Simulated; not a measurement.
**Polarisability and absorbance of two-dimensional C**

Wanted: the polarisability per area and the absorbance of a C sheet.

Method: DFT, PBE, plane-wave PAW, default files, scalar-relativistic, independent-particle optical response without local fields.

## (1) The starting structure

The cell holds 2 atoms: 2 C. Its edges and angles: a = 2.470 Å, b = 2.470 Å, c = 23.868 Å, α = 90.0°, β = 90.0°, γ = 60.0°. It derives from C. One layer cut from layered C. Vacuum lies along c. The height across the vacuum is the one that the program set for its solve, not the one typed.

Structure file:

```cif
data_structure
_symmetry_space_group_name_H-M 'P 1'
_symmetry_Int_Tables_number 1
_cell_length_a 2.4700
_cell_length_b 2.4700
_cell_length_c 23.8679
_cell_angle_alpha 90.000
_cell_angle_beta 90.000
_cell_angle_gamma 60.000
_cell_volume 126.11
loop_
_atom_site_label
_atom_site_type_symbol
_atom_site_fract_x
_atom_site_fract_y
_atom_site_fract_z
_atom_site_occupancy
C1 C 0.00000 0.00000 0.33518 1
C2 C 0.66667 0.66667 0.33660 1
```

## (2) Relaxation

The structure was built or cut out here, so it is relaxed before any spectrum is computed.

This step: DFT, PBE, plane-wave PAW, default files, scalar-relativistic, relaxation.

input.yaml

```yaml
crystal:
  lattice:
    - [2.47, 0.0, 0.0]
    - [1.235, 2.13908275, 0.0]
    - [0.0, 0.0, 16.03395]
  atoms:
    - { symbol: C, position: [0.0, 0.0, 0.49894131] }
    - { symbol: C, position: [0.66666667, 0.66666667, 0.50105869] }
  periodic: [true, true, false]
kpoints:
  mp_grid: { grid: [12, 12, 1] }
scf:
  occupations: { method: fermi_dirac, width: 0.05 }
hamiltonian:
  xc: pbe
  pseudopotentials: { kind: paw }
output:
  forces: true
  stress: true
relax:
  f_tol: 0.02
  max_steps: 50
  cell: {}
```

Command:

```sh
dft run input.yaml --threads 4 --pin off --max-ram 8192MiB --backend cpu --events-out ev --progress --plain --runs-dir out
```

Numbers of over 12 decimals in the logs are rounded to 6 here.

Output:

```text
Warning: crystal.periodic: the lattice vector that does not repeat stood 0.000° off the slab's normal, 16.034 Å along it as the deck builds it. The run solves the slab on a vector along the normal, 23.868 Å long, with every atom where it was (on the deck's vector they left 16.00 Å outside them, and the widest stretch free of ions among them is 0.03 Å). A fractional position that the run reports is one of the run's ce [...]
crystal.periodic: the lattice vector that does not repeat stood 0.000° off the slab's normal, 16.034 Å along it as the deck builds it. The run solves the slab on a vector along the normal, 23.868 Å long, with every atom where it was (on the deck's vector they left 16.00 Å outside them, and the widest stretch free of ions among them is 0.03 Å). A fractional position that the run reports is one of the run's cell, which [...]
Engine: dft, aarch64-unknown-linux-gnu
Pseudopotentials: kind: paw
Pseudopotential: C, paw, valence charge 4, recommended cutoff 420 eV (normal), C.paw
Functional definition: PBE
  parameter kappa = 0.804
  parameter beta = 0.066725
  exchange = pbe_x(kappa = kappa, mu = beta*pi^2/3)
  correlation = pbe_c(beta = beta)
Crystal: 2 atoms, lattice volume = 126.107 Å³
Basis set: ecut = 420 eV, 2365 PW (Γ), exchange–correlation on 36×36×320 points (8 copies of the dense FFT grid, shifted against one another)
Bands: 8, of which v1, the nominal top of the filled ones, is band 4 counted from 1 (3 counted from 0)
Symmetry: 12 space group operations
Space group: P-3m1 (ITA 164), of the structure as read, at distance tolerance 5.0e-5 Å
k-points: 19 of 144
Non-local potential: C, projectors of the file, l = 0: 2, l = 1: 2, l = 2: 1
PAW form: soft (Blöchl's): semilocal exchange-correlation on the pseudo side does not see the compensation charge
PAW one-centre angular grid: C, 110 points (default); XC on 64 Gauss nodes
Initial density: superposition of atomic densities (neutral atoms: chi_scale 0, normalization atom), corrected by the library's trained network
Initial wavefunctions: pseudopotential atomic-orbital guess
Functional: x = pbe(κ = 0.804, μ = 0.219515), c = pbe(β = 0.066725)
SCF iter   1: F=—  HF=-501.870358 eV  |F-HF|=—  |Δ(HF+E_count)|=         —  Δρ=1.62e-3  dr2=2.90e-3  ethr=1.77e-3  ⟨swp⟩=8.4  Hψ=1504  notcnv=0
preconditioner: auto → LDOS  [metal: Δε(μ)=0.000 eV  Ē_g=16.219 eV  σ=0.050 eV  W_gap=0.00  n_scr=12 (ndim 8)  ℏωp=9.4 eV  f_vac=0.814  D(μ)=0.28/eV (n_scr^D=4)  β→1.0]
SCF iter   2: F=—  HF=-501.870043 eV  |F-HF|=—  |Δ(HF+E_count)|=   3.16e-4  Δρ=3.72e-4  dr2=1.43e-4  ethr=3.63e-5  ⟨swp⟩=4.4  Hψ=578  notcnv=0
SCF iter   3: F=—  HF=-501.870059 eV  |F-HF|=—  |Δ(HF+E_count)|=   1.62e-5  Δρ=3.73e-5  dr2=1.65e-6  ethr=1.79e-6  ⟨swp⟩=3.1  Hψ=348  notcnv=0
SCF iter   4: F=—  HF=-501.870067 eV  |F-HF|=—  |Δ(HF+E_count)|=   7.98e-6  Δρ=3.43e-6  dr2=6.53e-9  ethr=2.07e-8  ⟨swp⟩=3.4  Hψ=349  notcnv=0
iter 5 did not close the SCF: its close was put off for the readings that it lacked (scf_convergence_deferred on its scf_iter line)
SCF iter   5: F=-501.870067 eV  HF=-501.870067 eV  |F-HF|=2.02e-8  |Δ(HF+E_count)|=   3.08e-7  Δρ=4.53e-7  dr2=1.14e-10  ethr=8.16e-11  ⟨swp⟩=3.2  Hψ=283  notcnv=0
SCF iter   6: F=-501.870067 eV  HF=-501.870067 eV  |F-HF|=1.14e-10  |Δ(HF+E_count)|=   2.01e-8  Δρ=6.95e-8  dr2=2.87e-12  ethr=1.43e-12  ⟨swp⟩=1.2  Hψ=514  notcnv=0
SCF 1 converged in 6 iterations: F = -501.870067 eV  dr2 = 2.87e-12
  greatest PAW one-centre occupation: 0.671 electrons in one spin orbital (limit 2), on the C atom at site 1 (counted from 0), in its partial waves of l = 0
relax step   1: F+E_penalty+E_count = -501.87006711 eV  Δ(F+E_penalty+E_count) = +0.000e0 eV  max|allowed force component| = 5.703e-1 eV/Å  Δτ_max = 0.0000 Å  P = -0.568 N/m  Ω = 126.107 Å³  fix = [c, alpha, beta]  reactions: c -0.000 N/m  (6 SCF iters, dr2 threshold 1.00e-7 eV, accepted)
Crystal: 2 atoms, lattice volume = 126.032 Å³
Initial density: handed on by an earlier stage of this run
Initial wavefunctions: those handed on with the density
iter 1 solved again at ethr=1.95e-5 eV; its pass at ethr=3.10e-3 eV (dr2=1.56e-3 eV) is discarded
SCF iter   1: F=—  HF=-501.879008 eV  |F-HF|=—  |Δ(HF+E_count)|=         —  Δρ=2.06e-3  dr2=1.55e-3  ethr=1.95e-5  ⟨swp⟩=3.1  Hψ=1428  notcnv=0
preconditioner: auto → LDOS  [metal: Δε(μ)=0.000 eV  Ē_g=16.189 eV  σ=0.050 eV  W_gap=0.00  n_scr=12 (ndim 8)  ℏωp=9.4 eV  f_vac=0.822  D(μ)=0.28/eV (n_scr^D=4)  β→1.0]
SCF iter   2: F=—  HF=-501.878903 eV  |F-HF|=—  |Δ(HF+E_count)|=   1.05e-4  Δρ=4.42e-4  dr2=1.37e-4  ethr=1.93e-5  ⟨swp⟩=2.7  Hψ=295  notcnv=0
SCF iter   3: F=—  HF=-501.878854 eV  |F-HF|=—  |Δ(HF+E_count)|=   4.93e-5  Δρ=3.77e-5  dr2=3.67e-7  ethr=1.71e-6  ⟨swp⟩=2.9  Hψ=311  notcnv=0
SCF iter   4: F=-501.878855 eV  HF=-501.878855 eV  |F-HF|=5.36e-8  |Δ(HF+E_count)|=   8.39e-7  Δρ=1.23e-6  dr2=1.16e-9  ethr=2.50e-9  ⟨swp⟩=6.1  Hψ=569  notcnv=0
SCF 2 converged in 4 iterations: F = -501.878855 eV  dr2 = 1.16e-9
relax step   2: F+E_penalty+E_count = -501.87885456 eV  Δ(F+E_penalty+E_count) = -8.787e-3 eV  max|allowed force component| = 1.855e-1 eV/Å  Δτ_max = 0.0225 Å  P = -0.442 N/m  Ω = 126.032 Å³  energy of the carried Pulay correction = +3.387e-5 eV  fix = [c, alpha, beta]  reactions: c -0.000 N/m  (4 SCF iters, dr2 threshold 2.00e-7 eV, accepted)
Crystal: 2 atoms, lattice volume = 125.567 Å³
iter 1 solved again at ethr=5.58e-6 eV; its pass at ethr=3.10e-3 eV (dr2=4.46e-4 eV) is discarded
SCF iter   1: F=—  HF=-501.880288 eV  |F-HF|=—  |Δ(HF+E_count)|=         —  Δρ=6.64e-4  dr2=3.76e-4  ethr=5.58e-6  ⟨swp⟩=3.1  Hψ=1288  notcnv=0
preconditioner: auto → LDOS  [metal: Δε(μ)=0.000 eV  Ē_g=16.245 eV  σ=0.050 eV  W_gap=0.00  n_scr=12 (ndim 8)  ℏωp=9.4 eV  f_vac=0.822  D(μ)=0.28/eV (n_scr^D=4)  β→1.0]
SCF iter   2: F=—  HF=-501.880140 eV  |F-HF|=—  |Δ(HF+E_count)|=   1.49e-4  Δρ=1.78e-4  dr2=2.68e-5  ethr=4.70e-6  ⟨swp⟩=2.4  Hψ=308  notcnv=0
SCF iter   3: F=—  HF=-501.880154 eV  |F-HF|=—  |Δ(HF+E_count)|=   1.40e-5  Δρ=1.32e-5  dr2=1.88e-7  ethr=2.50e-9  ⟨swp⟩=5.7  Hψ=909  notcnv=0
SCF iter   4: F=-501.880155 eV  HF=-501.880155 eV  |F-HF|=6.83e-8  |Δ(HF+E_count)|=   1.08e-6  Δρ=1.66e-6  dr2=1.38e-9  ethr=2.35e-9  ⟨swp⟩=3.5  Hψ=623  notcnv=0
SCF 3 converged in 4 iterations: F = -501.880155 eV  dr2 = 1.38e-9
  greatest PAW one-centre occupation: 0.673 electrons in one spin orbital (limit 2), on the C atom at site 1 (counted from 0), in its partial waves of l = 0
relax step   3: F+E_penalty+E_count = -501.88015475 eV  Δ(F+E_penalty+E_count) = -1.300e-3 eV  max|allowed force component| = 9.272e-3 eV/Å  Δτ_max = 0.0052 Å  P = +0.332 N/m  Ω = 125.567 Å³  energy of the carried Pulay correction = +2.444e-4 eV  fix = [c, alpha, beta]  reactions: c +0.000 N/m  (4 SCF iters, dr2 threshold 2.00e-7 eV, accepted)
[...]
relax step   4: F+E_penalty+E_count = -501.88015420 eV  Δ(F+E_penalty+E_count) = +5.473e-7 eV  max|allowed force component| = 4.707e-5 eV/Å  Δτ_max = 0.0003 Å  P = +0.005 N/m  Ω = 125.764 Å³  energy of the carried Pulay correction = +1.554e-4 eV  fix = [c, alpha, beta]  reactions: c +0.000 N/m  (3 SCF iters, dr2 threshold 2.00e-7 eV, accepted)
Initial wavefunctions: pseudopotential atomic-orbital guess (no wavefunctions were taken with the density)
iter 1 solved again at ethr=6.70e-7 eV; its pass at ethr=3.10e-3 eV (dr2=5.36e-5 eV) is discarded
SCF iter   1: F=—  HF=-501.880011 eV  |F-HF|=—  |Δ(HF+E_count)|=         —  Δρ=7.49e-6  dr2=3.58e-8  ethr=6.70e-7  ⟨swp⟩=4.7  Hψ=2120  notcnv=0
eigensolver tolerance schedule: the retry pair's looser diagonalisation over-reported the residual by 1496.64 of it (diagonalisation noise at 0.48 of the residual, at the tolerance the schedule requests for it); recorded, not acted on — ethr = c·dr2/N_el stays at c = 1.0e-1
preconditioner: auto → LDOS  [metal: Δε(μ)=0.000 eV  Ē_g=16.200 eV  σ=0.050 eV  W_gap=0.00  n_scr=12 (ndim 8)  ℏωp=9.4 eV  f_vac=0.822  D(μ)=0.28/eV (n_scr^D=4)  β→1.0]
SCF iter   2: F=—  HF=-501.880010 eV  |F-HF|=—  |Δ(HF+E_count)|=   4.67e-7  Δρ=1.48e-6  dr2=1.10e-9  ethr=4.48e-10  ⟨swp⟩=3.9  Hψ=319  notcnv=0
SCF iter   3: F=—  HF=-501.880011 eV  |F-HF|=—  |Δ(HF+E_count)|=   6.30e-8  Δρ=2.06e-7  dr2=6.84e-11  ethr=1.37e-11  ⟨swp⟩=3.2  Hψ=270  notcnv=0
SCF iter   4: F=-501.880011 eV  HF=-501.880011 eV  |F-HF|=2.27e-10  |Δ(HF+E_count)|=   1.13e-9  Δρ=6.65e-8  dr2=3.12e-12  ethr=1.00e-12  ⟨swp⟩=8.4  Hψ=755  notcnv=0
SCF 5 converged in 4 iterations: F = -501.880011 eV  dr2 = 3.12e-12
relax step   5: F+E_penalty+E_count = -501.88001051 eV  Δ(F+E_penalty+E_count) = +1.437e-4 eV  max|allowed force component| = 5.058e-5 eV/Å  Δτ_max = 0.0000 Å  P = -0.002 N/m  Ω = 125.764 Å³  fix = [c, alpha, beta]  reactions: c -0.000 N/m  stress off target by 2.23e-3 N/m on what of the cell is left free  SCF on the basis re-selected at this cell (its energy is not comparable with the rows above)  (4 SCF iters)
basis re-selected at this cell: Δ(F+E_penalty+E_count) = +1.437e-4 eV, ΔP = -0.007 N/m vs the last step (what re-selecting the basis moved, of the pressure what is left beyond the Pulay correction that the steps carried, after the strain that the cell walked since its last selection, with what the two solves' SCF thresholds leave and, on support functions, any second-order correction that the steps lacked; it is no m [...]
SCF converged after 4 iterations
Free energy (F): -501.880011 eV
Harris-Foulkes:  -501.880011 eV  (|F-HF|=2.27e-10)
Internal energy: -501.878085 eV  (E = F + TS)
E sigma→0 (E₀):  -501.879048 eV
Entropy (-TS):   -0.001925 eV (-0.963 meV/atom)
Fermi energy:    -4.246901 eV
--- Per-component energies (eV) ---
  E_band       = -107.146088
  E_kinetic    = 181.598257
  E_local      = -6158.020472  (includes V_loc(G=0)·N_el)
  E_nonlocal   = 54.566634
  E_hartree    = 2973.515554
  E_xc         = -95.910767
  E_vxc        = -118.728231  (∫ρ·V_xc dr)
  E_paw        = -198.676751  (= ΣΔE_a)
  E_vpaw       = -13.593460  (= ΣTr[D̂ρ^β])
  E_aug_tail   = 0.000015  (compensation charges beyond the density's cutoff)
  E_ewald      = 2741.049445
  E_smearing   = -0.001925  (= −TS)
  E_closure    = 0.000000  (closes the sum)
  Σ components = -501.880011   (vs F -501.880011, Δ=0.00e0)
--- Forces (eV/Å), atoms counted from 1 ---
  atom   1  C      0.00000000    -0.00000000    -0.00005058
  atom   2  C     -0.00000000     0.00000000     0.00005058
  max |Σ_I F_I| component: 3.70e-17 eV/Å
--- 2D stress c σ (N/m, compression-positive) ---
       -0.002230      -0.000000      -0.000000
       -0.000000      -0.002230       0.000000
       -0.000000       0.000000      -0.000000
  P = ½ c Tr σ = -0.0022 N/m
--- Relaxed structure (4 steps of the walk, 4 accepted, 1 SCFs on fresh bases) ---
  F+E_penalty+E_count = -501.88001051 eV   max|allowed force component| = 5.058e-5 eV/Å   (the final SCF, on the basis selected at the relaxed cell)
  cell:  # Å, volume = 125.7636 Å³
    - [2.466636, 0.0, 0]
    - [1.233318, 2.136169, 0]
    - [0, 0, 23.867900]
  atoms:
    - { symbol: C, position: [-5.887047529665824e-17, -1.5034270262995767e-17, 0.335889] }
    - { symbol: C, position: [0.666667, 0.666667, 0.335889] }
```

Wall time 2.3 s (4 threads of Arm Neoverse V1, shared host); peak memory 0.34 GiB.

With the open boundary the program solves in a cell lengthened to 23.9 Å along the normal; volumes below are of that cell.

Relaxation path:

| step | energy less that of the first step (eV) | largest force component (eV/Å) | volume (Å³) |
| --- | --- | --- | --- |
| 1 | 0.0000 | 0.5703 | 126.11 |
| 2 | -0.0088 | 0.1855 | 126.03 |
| 3 | -0.0101 | 0.0093 | 125.57 |
| 4 | -0.0101 | 0.0000 | 125.76 |
| 5* | -0.0099 | 0.0001 | 125.76 |

Relaxation steps marked * repeat the geometry before them on a plane-wave basis chosen anew for their cell, so energy and pressure can jump there.

The run keeps the 12 symmetry operations that it works with, so distortions that break them were not tested.

| cell as run | before | after | change |
| --- | --- | --- | --- |
| a (Å) | 2.470 | 2.467 | -0.1 % |
| b (Å) | 2.470 | 2.467 | -0.1 % |

The atoms that moved most (Å, along periodic axes as changes of fractional coordinates times the final cell, across vacuum about the mean position):

| atom | dx | dy | dz | length |
| --- | --- | --- | --- | --- |
| C1 | 0.000 | 0.000 | 0.017 | 0.017 |
| C2 | 0.000 | 0.000 | -0.017 | 0.017 |

The relaxed structure:

```xyz
2
Lattice="2.4666 0.0000 0.0000 1.2333 2.1362 0.0000 0.0000 0.0000 23.8679" Properties=species:S:1:pos:R:3
C     0.0000    0.0000    8.0170
C     2.4666    1.4241    8.0170
```

The relaxation ends with a largest force component of 5.1e-5 eV/Å.

## (3) Ground state and bands

First the ground state: is it a metal or has it a gap?

This step: DFT, PBE, plane-wave PAW, default files, scalar-relativistic, ground state.

The cell differs from the one that the last finished run ended in (c 23.868 → 15.000 Å).

input.yaml

```yaml
crystal:
  lattice:
    - [2.4666357225, 0.0, 0.0]
    - [1.2333178612, 2.1361691975, 0.0]
    - [0.0, 0.0, 15.0]
  atoms:
    - { symbol: C, position: [0.0, 0.0, 0.5000001005] }
    - { symbol: C, position: [0.6666666667, 0.6666666667, 0.4999998995] }
kpoints:
  mp_grid: { grid: [12, 12, 1] }
  band_path:
    path:
      - [0.0, 0.0, 0.0]
      - [0.0, -0.5, 0.0]
      - [0.33333333, -0.33333333, 0.0]
      - [0.0, 0.0, 0.0]
    npoints: 20
scf:
  occupations: { method: fermi_dirac, width: 0.05 }
  n_extra_bands: 6
hamiltonian:
  xc: pbe
  pseudopotentials: { kind: paw }
output:
  forces: true
  stress: true
  populations: true
  write_bands: true
```

Output:

```text
Warning: the atoms were moved onto the symmetric positions of the space group found under crystal.symmetry.tolerance 1.0e-5 (fractional; no operation is sought that the atoms, as they stand in a round, miss by more than twice it, and no atom is moved by as much as it), and the run uses the moved positions. Before a round's move an operation carried an atom to 3.02e-6 Å from where it should land, the largest such dist [...]
[...]
Crystal: 2 atoms, lattice volume = 79.037 Å³
Basis set: ecut = 420 eV, 1485 PW (Γ), exchange–correlation on 36×36×216 points (8 copies of the dense FFT grid, shifted against one another)
Bands: 10, of which v1, the nominal top of the filled ones, is band 4 counted from 1 (3 counted from 0)
Symmetry: 24 space group operations
[...]
k-points: 19 of 144
[...]
SCF iter   1: F=—  HF=-501.879940 eV  |F-HF|=—  |Δ(HF+E_count)|=         —  Δρ=2.00e-3  dr2=2.82e-3  ethr=1.77e-3  ⟨swp⟩=5.9  Hψ=1323  notcnv=0  defer=2
[...]
SCF iter   6: F=-501.879918 eV  HF=-501.879918 eV  |F-HF|=4.33e-11  |Δ(HF+E_count)|=   4.69e-9  Δρ=5.16e-8  dr2=1.26e-12  ethr=2.75e-12  ⟨swp⟩=6.6  Hψ=995  notcnv=0
SCF 1 converged in 6 iterations: F = -501.879918 eV  dr2 = 1.26e-12
[...]
NSCF: frozen V_eff on 61 k-points
SCF converged after 6 iterations
Free energy (F): -501.879918 eV
[...]
Internal energy: -501.877992 eV  (E = F + TS)
E sigma→0 (E₀):  -501.878955 eV
Entropy (-TS):   -0.001925 eV (-0.963 meV/atom)
Fermi energy:    -1.730129 eV
[...]
--- Stress (GPa, compression-positive) ---
       -0.001336      -0.000000      -0.000000
       -0.000000      -0.001336       0.000000
       -0.000000       0.000000       0.005158
  P = ⅓ Tr σ = 0.0008 GPa (0.008 kbar)
--- Band table (eV; the first three rows and the last of 19) ---
[...]
--- Löwdin populations: 2 sites ---
  site symbol       q [e]
     0      C      3.9574
     1      C      3.9574
  spilling = 0.010660 (of n_electrons = 8.000000)
```

The job ended after 0.82 s (4 threads; peak memory 0.3 GiB; 2.7 s of CPU time).

Reading the cycles: dr2 is the Hartree energy of the density residual (eV), the measure of convergence; HF is the Harris–Foulkes estimate of the energy, which meets the free energy F at convergence.

Read-outs, printed or worked out from the files:

- free energy: -501.8799 eV
- Fermi energy: -1.730 eV
- electrons: 8
- symmetry operations: 24
- gap on the path: 0 eV

There are states at the Fermi level within the smearing, so the occupations stay smeared and the carriers get a Drude term.

Electronic bands along the path, in eV, zero at the Fermi level; # counts the bands kept:

| point | #1 | #2 | #3 | #4 | #5 | #6 | #7 |
| --- | --- | --- | --- | --- | --- | --- | --- |
| Γ | -7.62 | -3.05 | -3.05 | 3.25 | 4.14 | 4.69 | 6.54 |
| halfway | -7.44 | -5.89 | -5.06 | 5.25 | 6.14 | 6.73 | 7.25 |
| M | -13.24 | -6.43 | -2.36 | 1.68 | 7.36 | 11.10 | 11.25 |
| halfway | -12.85 | -8.24 | -1.76 | 1.45 | 9.90 | 11.60 | 11.66 |
| K | -12.60 | -10.56 | 0.00 | 0.00 | 10.61 | 12.87 | 12.87 |
| halfway | -7.78 | -6.42 | -5.33 | 5.92 | 6.37 | 6.82 | 7.41 |
| Γ | -7.62 | -3.05 | -3.05 | 3.25 | 4.14 | 4.69 | 6.54 |

The electronic bands as a text plot (rows in eV, shown from -8.0 to 8.0 only):

```
    7.7 |****** *** ************                 ***** **********
    7.0 |   ****   *** *                          *  **   ****
    6.3 |***      *****                            ******     ***
    5.7 |      **** **                             *********
    5.0 |******** **  *                           *    * ********
    4.3 |****** **     *                         *      **  *****
    3.7 |   ****        *                       *         *****
    3.0 |***             *                     *               **
    2.3 |                 **                 **
    1.7 |                   ********        *
    1.0 |                           ***    *
    0.3 |                              ** *
   -0.3 |                              ****
   -1.0 |                            **    *
   -1.7 |                         ***       *
   -2.3 |                   ******           **
   -3.0 |****             **                   **             ***
   -3.7 |   ***         **                       *          ***
   -4.3 |     ****     *                          *      ****
   -5.0 |      *  *****                            ***  ****
   -5.7 |       *  *****                              ***
   -6.3 |        **     ********                     * **
   -7.0 |     *** *             *                  ** *  ****
   -7.7 |*****     *             **              **  *       ****
         Γ                   M           K                      Γ
```

(Part 1 of 2 ends here.)

[Logs are printed without paths, hosts, clocks, repeated set-up lines and the standing remarks that a program may print on its own settings, such as how far it seeks lower states.]

[Hosts, paths, dates, database ids (printed as entryN), source tags and the programs' standing remarks are cut or masked in the printed files.]
